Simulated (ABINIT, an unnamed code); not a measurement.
# CaH2O2 (C2): Bethe-Salpeter spectra with ABINIT, part 2 of 2

Wanted: excitons and ε₂ of CaH2O2 (C2), with cost.

ABINIT 10.8.3 and the unnamed code; LDA and many-body steps on it, plane waves. Known limits of the many-body steps: not at the basis limit; coarse k mesh; bindings not settled in the k mesh.

So far. Step 8 (Dielectric constant by perturbation theory): The field response gives a mean ε∞ of 2.72, which the model screening below takes as its input. Step 10 (Empty states on the mesh, 6×6×4 mesh, 29 bands): On this mesh the gap is 4.057 eV.

**12. Empty states on the mesh, 6×6×4 mesh, 29 bands**

This step: DFT, LDA, plane waves, norm-conserving pseudopotentials.

Input file run.abi:

```
acell 3*1.0 Angstrom
rprim 
  3.158491000000 -1.795717000000 0.000000000000
  3.158491000000 1.795717000000 -0.000000000000
  -0.632559000000 -0.000000000000 4.971124000000
ntypat 3
znucl 20 1 8
natom 5
typat 1 2 2 3 3
xred 
  0.945035000000 0.054965000000 0.000000000000
  0.146910000000 0.430865000000 0.583473000000
  0.569135000000 0.853090000000 0.416527000000
  0.254064000000 0.361237000000 0.769702000000
  0.638763000000 0.745936000000 0.230298000000
pp_dirpath "pseudos"
pseudos "Ca.upf, H.upf, O.upf"
ecut 36
ngkpt 6 6 4
nshiftk 1
shiftk 0.11 0.21 0.31
kptopt 3
chksymbreak 0
iscf -2
irdden 1
istwfk *1
nband 29
nbdbuf 4
tolwfr 1e-09
nstep 60
prtvol 0
indata_prefix "in"
outdata_prefix "out"
tmpdata_prefix "tmp"
```

On the command line:

```console
> OMP_NUM_THREADS=1 mpirun -n 4 abinit run.abi > log
```

This step gave:

| Quantity | Value |
| --- | --- |
| gap | 4.057 eV |
| k of the valence top | 0.0183, 0.035, -0.4225 |
| k of the conduction bottom | 0.0183, 0.035, 0.0775 |
| least direct gap | 4.110 eV |
| k points computed | 144 |
| lowest point of the top converged band, above the valence top | 17.09 eV |

On this mesh the gap is 4.057 eV.

**13. Denser, shifted k mesh (6×6×4)**

This step: Bethe-Salpeter equation on LDA with a scissors shift, plane waves, norm-conserving pseudopotentials.

Changes to run.abi since step 12:

```diff
@@ -23,10 +23,23 @@
 chksymbreak 0
-iscf -2
+istwfk *1
+occopt 1
+irdwfk 1
+optdriver 99
+bs_calctype 1
+mbpt_sciss 2.659 eV
+bs_loband 7
+nband 17
+bs_exchange_term 1
+bs_coulomb_term 21
+bs_coupling 0
+bs_algorithm 2
+bs_freq_mesh 0 13 0.1 eV
+zcut 0.15 eV
+ecuteps 3
+ecutwfn 18
+inclvkb 2
+mdf_epsinf 2.72
 irdden 1
-istwfk *1
-nband 29
-nbdbuf 4
-tolwfr 1e-09
-nstep 60
-prtvol 0
+bs_haydock_niter 300
+bs_haydock_tol -0.02 0
 indata_prefix "in"
```

Numbers from this step:

| Quantity | Value |
| --- | --- |
| direct gap of the transition levels | 6.769 eV |
| transitions in the window | 4320 |
| Coulomb term of one mesh cell | 0.7492 eV |

**14. Two recursion steps**

Changes to run.abi since step 13:

```diff
@@ -18,6 +18,6 @@
 ecut 36
-ngkpt 6 6 4
+ngkpt 4 4 2
 nshiftk 1
-shiftk 0.11 0.21 0.31
-kptopt 3
+shiftk 0 0 0
+kptopt 1
 chksymbreak 0
@@ -29,17 +29,15 @@
 mbpt_sciss 2.659 eV
-bs_loband 7
-nband 17
+bs_loband 9
+nband 14
 bs_exchange_term 1
-bs_coulomb_term 21
+bs_coulomb_term 11
 bs_coupling 0
 bs_algorithm 2
-bs_freq_mesh 0 13 0.1 eV
+bs_freq_mesh 0 10 0.1 eV
 zcut 0.15 eV
-ecuteps 3
+ecuteps 3.6
 ecutwfn 18
 inclvkb 2
-mdf_epsinf 2.72
-irdden 1
-bs_haydock_niter 300
-bs_haydock_tol -0.02 0
+irdscr 1
+bs_haydock_niter 2
 indata_prefix "in"
```

The run ended normally, though the input holds a fault or crude settings.

The fault put into this input: two recursion steps.

**15. The runs together**

```
                           run   mesh  transitions  broadening (eV)  direct gap (eV)  lowest state (eV)  binding (eV)  mesh cell's term (eV)  tallest peak (eV)  height
                      excitons  4×4×2          960             0.15            6.646              5.320         1.326                  1.295               6.70    3.39
    triplet (no exchange term)  4×4×2          256             0.15            6.646              5.301         1.346                  1.295                  -       -
           beyond Tamm-Dancoff  4×4×2          256             0.15            6.646              5.340         1.306                  1.295               6.80    2.61
               model screening  4×4×2          960             0.15            6.646                  -             -                  1.237               6.80    3.28
denser, shifted k mesh (6×6×4)  6×6×4         4320             0.15            6.769                  -             -                  0.749               5.80    3.76
denser, shifted k mesh (6×6×4)  6×6×4         4320             0.15            6.769                  -             -                  0.749               5.80    3.76
```

**16. Outcome**

- excitons: lowest state 5.320 eV (not settled in the k mesh)
- triplet (no exchange term): lowest state 5.301 eV (not settled in the k mesh)
- beyond Tamm-Dancoff: lowest state 5.340 eV (not settled in the k mesh)
- model screening: tallest peak 6.8 eV
- denser, shifted k mesh (6×6×4): tallest peak 5.8 eV
- denser, shifted k mesh (6×6×4): tallest peak 5.8 eV

On the 4×4×2 mesh the lowest exciton lies at 5.320 eV, 1.326 eV below the direct gap; one cell of the mesh carries a screened Coulomb term of 1.30 eV by a cubic estimate, rough for this lattice, so this binding is not shown settled. Triplet (no exchange term), against «excitons (4×4×2)»: the lowest state moves by −0.019 eV (keys changed: bs_loband, nband, bs_exchange_term and bs_freq_mesh). Triplets are dark. Beyond Tamm-Dancoff, against «excitons (4×4×2)»: the lowest state moves by +0.020 eV (keys changed: bs_loband, nband, bs_coupling and bs_freq_mesh). Model screening, against «excitons (4×4×2)»: the tallest peak goes from 6.70 eV to 6.80 eV (keys changed: bs_coulomb_term, bs_algorithm, irdscr, mdf_epsinf, irdden, bs_haydock_niter and bs_haydock_tol). Denser, shifted k mesh (6×6×4), against «model screening (4×4×2)»: the tallest peak goes from 6.80 eV to 5.80 eV (keys changed: ngkpt, shiftk, kptopt and ecuteps). Denser, shifted k mesh (6×6×4), against «denser, shifted k mesh (6×6×4)»: the tallest peak stays. For «beyond Tamm-Dancoff» the program prints the energy to 0.01 eV alone, so further digits and smaller shifts mean nothing. A rigid shift treats all transitions alike. In the G0W0 table the openings from the upper filled bands to the empty bands at the same k run from +2.62 to +4.36 eV (median +3.37), where the shift is +2.66 eV, so peaks stand off by such differences. Lines within a few meV of each other can be one level split by numerical noise, or distinct levels. Screening is static and electronic alone, and only transitions inside the band window count. The 4×4×2 mesh is coarse for this cell, which bears on the long-range parts of exchange and screening.

[Paths, hosts, dates, memory and timing lines, banners, echoed tables and standing remarks are left out of the program output.]

[Logs are printed without paths, hosts, clocks, repeated set-up lines and the standing remarks that a program may print on its own settings, such as how far it seeks lower states.]

[Runs of the session that timed out or met a known fault of the program may be left out.]

[Hosts, paths, dates, database ids (printed as entryN), source tags and the programs' standing remarks are cut or masked in the printed files.]

[G0W0 gaps are taken among the corrected bands and points alone; a level outside them can change the order at an edge.]

[Where the unnamed code stands beside ABINIT at settings called matched, ABINIT's density can come from a denser mesh and the files from another edition; pairs whose starting gaps differed by over 0.03 eV were left out, so agreement reads better than it is.]
